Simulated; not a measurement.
# Optical spectrum of GeF4 (model structure), level by level

How far do the settings move the optical read-outs of GeF4 (model structure)? The structure is a model built here, which may or may not match a known phase.

Calculated with an electronic-structure code; DFT, PBE, plane-wave PAW, default files, scalar-relativistic, independent-particle optical response without local fields.

### Step 1. Starting point

The cell holds 5 atoms: 1 Ge and 4 F. Cell: a = 3.861 Å, b = 5.461 Å, c = 30.967 Å, α = 90.0°, β = 90.0°, γ = 45.0°. All Sn replaced by Ge in a single layer of SnF4. Vacuum lies along c. The height across the vacuum is the one that the program set for its solve, not the one typed.

### Step 2. Relaxation

The structure was built or cut out here, so it is relaxed before any spectrum is computed.

This step: DFT, PBE, plane-wave PAW, default files, scalar-relativistic, relaxation.

File input.yaml:

```yaml
crystal:
  lattice:
    - [3.86129428, 0.0, 0.0]
    - [3.86129428, 3.86129428, 0.0]
    - [0.0, 0.0, 19.75882]
  atoms:
    - { symbol: Ge, position: [0.0, 0.0, 0.5] }
    - { symbol: F, position: [0.5, 0.5, 0.5] }
    - { symbol: F, position: [0.5, 0.0, 0.5] }
    - { symbol: F, position: [0.0, 0.0, 0.59068561] }
    - { symbol: F, position: [0.0, 0.0, 0.40931439] }
  periodic: [true, true, false]
kpoints:
  mp_grid: { grid: [10, 10, 1] }
scf:
  occupations: { method: fermi_dirac, width: 0.05 }
hamiltonian:
  xc: pbe
  pseudopotentials: { kind: paw }
output:
  forces: true
  stress: true
relax:
  f_tol: 0.02
  max_steps: 50
  cell: {}
```

Run with:

```
> dft run input.yaml --threads 4 --pin off --max-ram 8192MiB --backend cpu --events-out ev --progress --plain --runs-dir out
```

Numbers of over 12 decimals in the logs are rounded to 6 here.

Log:

```text
[...]
cell:  # Å, volume = 457.5537 Å³
    - [3.843872, 0, 0.0]
    - [3.843872, 3.843872, 0.0]
    - [0.0, 0.0, 30.967363]
  atoms:
    - { symbol: Ge, position: [0, 0, 0.319027] }
    - { symbol: F, position: [0.5, 0.5, 0.319027] }
    - { symbol: F, position: [0.5, 0, 0.319027] }
    - { symbol: F, position: [0, 0, 0.374387] }
    - { symbol: F, position: [0, 0, 0.263666] }
[key lines of the parts left out:]
SCF converged after 7 iterations
Free energy (F): -7528.724501 eV
Fermi energy:    -8.375528 eV
P = ½ c Tr σ = -0.0312 N/m
```

Run time: 15 s. Hardware: 4 threads of Intel Xeon Platinum 8375C at 2.90GHz (Ice Lake), shared host; peak memory 0.9 GiB; 56 s of CPU time.

With the open boundary the program solves in a cell lengthened to 31.0 Å along the normal; volumes below are of that cell.

Step by step:

```
step  energy less that of the first step (eV)  largest force component (eV/Å)  volume (Å³)
   1                                   0.0000                          1.8452       461.71
   2                                  -0.1205                          0.9931       459.09
   3                                  -0.1587                          0.2752       457.24
   4                                  -0.1610                          0.0109       457.55
  5*                                  -0.1582                          0.0104       457.55
```

Relaxation steps marked * repeat the geometry before them on a plane-wave basis chosen anew for their cell, so energy and pressure can jump there.

The run keeps the 16 symmetry operations that it works with, so distortions that break them were not tested.

```
cell as run  before  after  change
      a (Å)   3.861  3.844  -0.5 %
      b (Å)   5.461  5.436  -0.5 %
```

The atoms that moved most (Å, along periodic axes as changes of fractional coordinates times the final cell, across vacuum about the mean position):

```
atom     dx     dy      dz  length
  F5  0.000  0.000   0.077   0.077
  F4  0.000  0.000  -0.077   0.077
```

The relaxed structure:

```xyz
5
Lattice="3.8439 0.0000 0.0000 3.8439 3.8439 0.0000 0.0000 0.0000 30.9674" Properties=species:S:1:pos:R:3
Ge    0.0000    0.0000    9.8794
F     3.8439    1.9219    9.8794
F     1.9219    0.0000    9.8794
F     0.0000    0.0000   11.5938
F     0.0000    0.0000    8.1650
```

The relaxation ends with a largest force component of 0.010 eV/Å.

### Step 3. Spectrum

The spectrum is a sum over vertical transitions between filled and empty bands at the fixed density, so many empty bands are needed.

This step: DFT, PBE, plane-wave PAW, default files, scalar-relativistic, independent-particle optical response without local fields.

File input.yaml:

```yaml
crystal:
  lattice:
    - [3.8438722143, 0.0, 0.0]
    - [3.8438722143, 3.8438722143, 0.0]
    - [0.0, 0.0, 18.43]
  atoms:
    - { symbol: Ge, position: [0.0, 0.0, 0.5] }
    - { symbol: F, position: [0.5, 0.5, 0.5] }
    - { symbol: F, position: [0.5, 0.0, 0.5] }
    - { symbol: F, position: [0.0, 0.0, 0.5930203843] }
    - { symbol: F, position: [0.0, 0.0, 0.4069796157] }
kpoints:
  mp_grid: { grid: [10, 10, 1] }
scf:
  occupations: { method: fixed }
hamiltonian:
  xc: pbe
  pseudopotentials: { kind: paw }
output:
  optics:
    e_range: [0, 15]
    de: 0.05
    sigma: 0.1
    nscf_kmesh: { grid: [14, 14, 1] }
    bands: { spectra_wanted_up_to: 15 }
```

Log:

```text
[...]
Crystal: 5 atoms, lattice volume = 272.310 Å³
Basis set: ecut = 420 eV, 5341 PW (Γ)
Bands: 26, of which v1, the nominal top of the filled ones, is band 21 counted from 1 (20 counted from 0)
[...]
k-points: 21 of 100
[...]
SCF 1 converged in 9 iterations: F = -7528.724794 eV  dr2 = 2.43e-12
[...]
SCF converged after 9 iterations
Free energy (F): -7528.724794 eV
[...]
Fermi energy:    -7.975093 eV
[...]
(head of the table of spectra)
# eps_inf(xx yy zz) = 1.328278 1.328278 1.374278
# eps_inf_bands = all
# eps_inf_summed_bands(xx yy zz) = 1.263989 1.263989 1.313028
# eps_inf_completed(xx yy zz) = 1.328278 1.328278 1.374278
# k_sum = mesh_cells
# eps2_relative_error = 0.0008
# eps_inf_relative_error = 0.0070
# f_sum_n_eff(xx yy zz) = 9.412910 9.412910 9.937684 of n_electrons = 42.000000
# f_sum_n_eff_momentum_only(xx yy zz) = 8.967137 8.967137 9.637980
# n_bands = 50
# n_bands_set_by = photon_energy
# valid_up_to_ev = 19.353103
# evaluated_top_ev = 46.450000
# all_electron_strengths = true
# band_completion = completed
# lanczos_steps = 10
# wanted_up_to_ev = 15.000000
# change_inside_cells = 0.0016 (estimated)
```

Elapsed: 19 s, on 4 threads; peak memory 1.2 GiB; 74 s of CPU time.

This step gave:

| Item | Value |
| --- | --- |
| static polarisability along x | 0.4815 Å |
| onset (0.5 % absorbance, or the direct gap if higher) | 4.695 eV |
| strongest absorbance peak | 11.48 eV |
| peak absorbance | 6.449 % |
| least direct gap on the mesh | 4.677 eV |
| bands summed | 50 |
| spectra valid up to | 19.35 eV |
| program's estimate of the k-sum error in Im epsilon | 0.08 % |
| electrons in the f-sum | 9.413 |

The absorbance of the free sheet, E ∥ x or y has structure finer than the step of the table below, so its rows give means over 0.25 eV, whole bins alone (the curve runs from 0 to 15 eV). Peaks (eV: height): 8.200: 3.18, 10.750: 6.20, 11.500: 6.43, 12.250: 4.89, 13.500: 5.67.

Table of absorbance of the free sheet, E ∥ x or y by photon energy; means over each step:

photon energy (eV), absorbance of the free sheet, E ∥ x or y (%) and a bar:
```
     4.25       0.00 
     4.50       0.04 
     4.75       0.61 ###
     5.00       0.78 ####
     5.25       0.72 ####
     5.50       0.68 ###
     5.75       0.74 ####
     6.00       1.40 #######
     6.25       1.52 ########
     6.50       1.55 ########
     6.75       1.73 #########
     7.00       1.58 ########
     7.25       1.36 #######
     7.50       1.28 ######
     7.75       1.24 ######
     8.00       1.63 ########
     8.25       2.56 #############
     8.50       1.17 ######
     8.75       0.69 ###
     9.00       0.42 ##
     9.25       0.26 #
     9.50       0.15 #
     9.75       0.14 #
    10.00       2.26 ###########
    10.25       4.45 ######################
    10.50       5.13 #########################
    10.75       5.89 #############################
    11.00       5.06 #########################
    11.25       5.21 ##########################
    11.50       6.06 ##############################
    11.75       4.60 #######################
    12.00       3.86 ###################
    12.25       4.71 #######################
    12.50       4.09 ####################
    12.75       3.83 ###################
    13.00       3.98 ####################
    13.25       4.60 #######################
    13.50       5.37 ###########################
    13.75       4.56 #######################
    14.00       3.45 #################
    14.25       3.06 ###############
    14.50       3.29 ################
    14.75       3.62 ##################
```

### Step 4. Spin-orbit coupling

Spin-orbit coupling splits p, d and f bands, most on heavy atoms, and doubles the states to solve for.

This step: DFT, PBE, plane-wave PAW, default files, with spin-orbit coupling, independent-particle optical response without local fields.

Edit input.yaml of step 3 so:

```diff
@@ -17,3 +17,6 @@
   xc: pbe
-  pseudopotentials: { kind: paw }
+  pseudopotentials: { kind: paw_fr }
+magnetization:
+  noncollinear: true
+  spin_orbit: true
 output:
```

Log:

```text
[...]
Crystal: 5 atoms, lattice volume = 272.310 Å³
Basis set: ecut = 420 eV, 5341 PW (Γ)
Bands: 52, of which v1, the nominal top of the filled ones, is band 42 counted from 1 (41 counted from 0)
[...]
k-points: 21 of 100
[...]
SCF 1 converged in 11 iterations: F = -7528.832258 eV  dr2 = 1.12e-12
[...]
SCF converged after 11 iterations
Magnetization: |M| = 0.0000 μB,  M = (+0.0000, +0.0000, +0.0000) μB
[...]
Free energy (F): -7528.832258 eV
[...]
Fermi energy:    -7.959537 eV
[...]
(head of the table of spectra)
# eps_inf(xx yy zz) = 1.328397 1.328397 1.374316
# eps_inf_bands = all
# eps_inf_summed_bands(xx yy zz) = 1.263430 1.263430 1.312291
# eps_inf_completed(xx yy zz) = 1.328397 1.328397 1.374316
# k_sum = mesh_cells
# eps2_relative_error = 0.0008
# eps_inf_relative_error = 0.0067
# f_sum_n_eff(xx yy zz) = 9.345800 9.345800 9.860754 of n_electrons = 42.000000
# f_sum_n_eff_momentum_only(xx yy zz) = 8.916835 8.916835 9.576813
# n_bands = 99
# n_bands_set_by = photon_energy
# valid_up_to_ev = 19.342514
# evaluated_top_ev = 46.550000
# all_electron_strengths = true
# band_completion = completed
# lanczos_steps = 11
# wanted_up_to_ev = 15.000000
# change_inside_cells = 0.0016 (estimated)
```

Run time: 2.6 min. Hardware: 4 threads; peak memory 2.9 GiB; 9.4 min of CPU time.

Read-outs, printed or worked out from the files:

| Item | Value |
| --- | --- |
| static polarisability along x | 0.4816 Å |
| onset (0.5 % absorbance, or the direct gap if higher) | 4.697 eV |
| peak absorbance | 6.444 % |
| least direct gap on the mesh | 4.660 eV |
| bands summed | 99 |
| spectra valid up to | 19.34 eV |
| electrons in the f-sum | 9.346 |

The absorbance of the free sheet has structure finer than the step of the table below, so its rows give means over 0.5 eV, whole bins alone (the curve runs from 0 to 15 eV). Peaks (eV: height): base run 8.20: 3.18, 10.75: 6.20, 11.50: 6.43, 12.25: 4.89, 13.50: 5.67; spin-orbit coupling 8.20: 3.18, 10.75: 6.14, 11.50: 6.40, 12.25: 4.79, 13.50: 5.62.

The runs together. Absorbance of the free sheet against photon energy; means over each step:

```
photon energy (eV)  base run (%)  spin-orbit coupling (%)
               4.0             0                        0
               4.5         0.131                    0.131
               5.0         0.765                    0.765
               5.5         0.682                    0.684
               6.0          1.29                     1.28
               6.5          1.57                     1.57
               7.0          1.58                     1.59
               7.5          1.29                     1.29
               8.0          1.87                     1.87
               8.5          1.31                     1.31
               9.0         0.435                    0.437
               9.5         0.157                    0.158
              10.0          2.25                     2.26
              10.5          5.19                     5.20
              11.0          5.25                     5.26
              11.5          5.62                     5.61
              12.0          4.18                     4.18
              12.5          4.15                     4.12
              13.0          4.09                     4.09
              13.5          5.08                     5.05
              14.0          3.58                     3.58
              14.5          3.32                     3.34
```

The static polarisability hardly moves (0.4815 to 0.4816 Å), the least direct gap goes from 4.68 to 4.66 eV, the onset stays at 4.70 eV and the strongest peak stays at 11.5 eV, at 8.1 times the base run's time.

### Step 5. Biaxial strain, x +4.0 %, y +4.0 %

Deforming the cell changes overlaps and with them gaps and oscillator strengths.

This step: DFT, PBE, plane-wave PAW, default files, scalar-relativistic, independent-particle optical response without local fields.

input.yaml, the sections that differ from step 4:

```yaml
crystal:
  lattice:
    - [3.9976271029, 0.0, 0.0]
    - [3.9976271029, 3.9976271029, 0.0]
    - [0.0, 0.0, 18.43]
  atoms:
    - { symbol: Ge, position: [0.0, 0.0, 0.5] }
    - { symbol: F, position: [0.5, 0.5, 0.5] }
    - { symbol: F, position: [0.5, 0.0, 0.5] }
    - { symbol: F, position: [0.0, 0.0, 0.5930203843] }
    - { symbol: F, position: [0.0, 0.0, 0.4069796157] }
kpoints:
  mp_grid: { grid: [9, 9, 1] }
hamiltonian:
  xc: pbe
  pseudopotentials: { kind: paw }
# scf, output: as in step 4
# magnetization: removed
```

Log:

```text
[...]
Crystal: 5 atoms, lattice volume = 294.530 Å³
Basis set: ecut = 420 eV, 5757 PW (Γ)
Bands: 26, of which v1, the nominal top of the filled ones, is band 21 counted from 1 (20 counted from 0)
[...]
k-points: 15 of 81
[...]
SCF 1 converged in 9 iterations: F = -7528.582685 eV  dr2 = 3.90e-12
[...]
SCF converged after 9 iterations
Free energy (F): -7528.582685 eV
[...]
Fermi energy:    -8.112807 eV
[...]
(head of the table of spectra)
# eps_inf(xx yy zz) = 1.342721 1.342721 1.378363
# eps_inf_bands = all
# eps_inf_summed_bands(xx yy zz) = 1.281783 1.281783 1.320982
# eps_inf_completed(xx yy zz) = 1.342721 1.342721 1.378363
# k_sum = mesh_cells
# eps2_relative_error = 0.0007
# eps_inf_relative_error = 0.0066
# f_sum_n_eff(xx yy zz) = 9.207281 9.207281 9.882507 of n_electrons = 42.000000
# f_sum_n_eff_momentum_only(xx yy zz) = 8.885046 8.885046 9.683688
# n_bands = 52
# n_bands_set_by = photon_energy
# valid_up_to_ev = 19.282372
# evaluated_top_ev = 46.050000
# all_electron_strengths = true
# band_completion = completed
# lanczos_steps = 10
# wanted_up_to_ev = 15.000000
# change_inside_cells = 0.0015 (estimated)
```

Run time: 22 s. Hardware: 4 threads; peak memory 1.2 GiB; 85 s of CPU time.

Numbers from this step:

- static polarisability along x: 0.5026 Å
- onset (0.5 % absorbance, or the direct gap if higher): 4.336 eV
- strongest absorbance peak: 10.78 eV
- peak absorbance: 6.833 %
- least direct gap on the mesh: 4.328 eV
- bands summed: 52
- spectra valid up to: 19.28 eV
- program's estimate of the k-sum error in Im epsilon: 0.07 %
- electrons in the f-sum: 9.207

The atoms keep their fractional positions in the strained cell; they aren't relaxed.

The absorbance of the free sheet has structure finer than the step of the table below, so its rows give means over 0.5 eV, whole bins alone (the curve runs from 0 to 15 eV). Peaks (eV: height): base run 8.20: 3.18, 10.75: 6.20, 11.50: 6.43, 12.25: 4.89, 13.50: 5.67; biaxial strain, x +4.0 %, y +4.0 % 6.25: 1.73, 7.60: 4.24, 9.45: 4.06, 10.80: 6.80, 13.40: 4.74.

The runs together. Table of absorbance of the free sheet by photon energy; means over each step:

```
photon energy (eV)  base run (%)  biaxial strain, x +4.0 %, y +4.0 % (%)
               3.5             0                                       0
               4.0             0                                  0.0100
               4.5         0.131                                   0.733
               5.0         0.765                                    1.45
               5.5         0.682                                    1.49
               6.0          1.29                                    1.52
               6.5          1.57                                    1.27
               7.0          1.58                                   0.716
               7.5          1.29                                    2.37
               8.0          1.87                                    1.02
               8.5          1.31                                   0.720
               9.0         0.435                                    2.96
               9.5         0.157                                    3.35
              10.0          2.25                                    2.10
              10.5          5.19                                    4.44
              11.0          5.25                                    5.53
              11.5          5.62                                    4.17
              12.0          4.18                                    3.36
              12.5          4.15                                    3.13
              13.0          4.09                                    3.29
              13.5          5.08                                    3.82
              14.0          3.58                                    2.48
              14.5          3.32                                    2.84
```

The static polarisability goes from 0.481 to 0.503 Å, the least direct gap goes from 4.68 to 4.33 eV, the onset goes from 4.70 to 4.34 eV and the strongest peak, at 11.5 eV before, now lies at 10.8 eV, at about the same cost.

[end of part 1 of 2]

[Logs are printed without paths, hosts, clocks, repeated set-up lines and the standing remarks that a program may print on its own settings, such as how far it seeks lower states.]

[Hosts, paths, dates, database ids (printed as entryN), source tags and the programs' standing remarks are cut or masked in the printed files.]
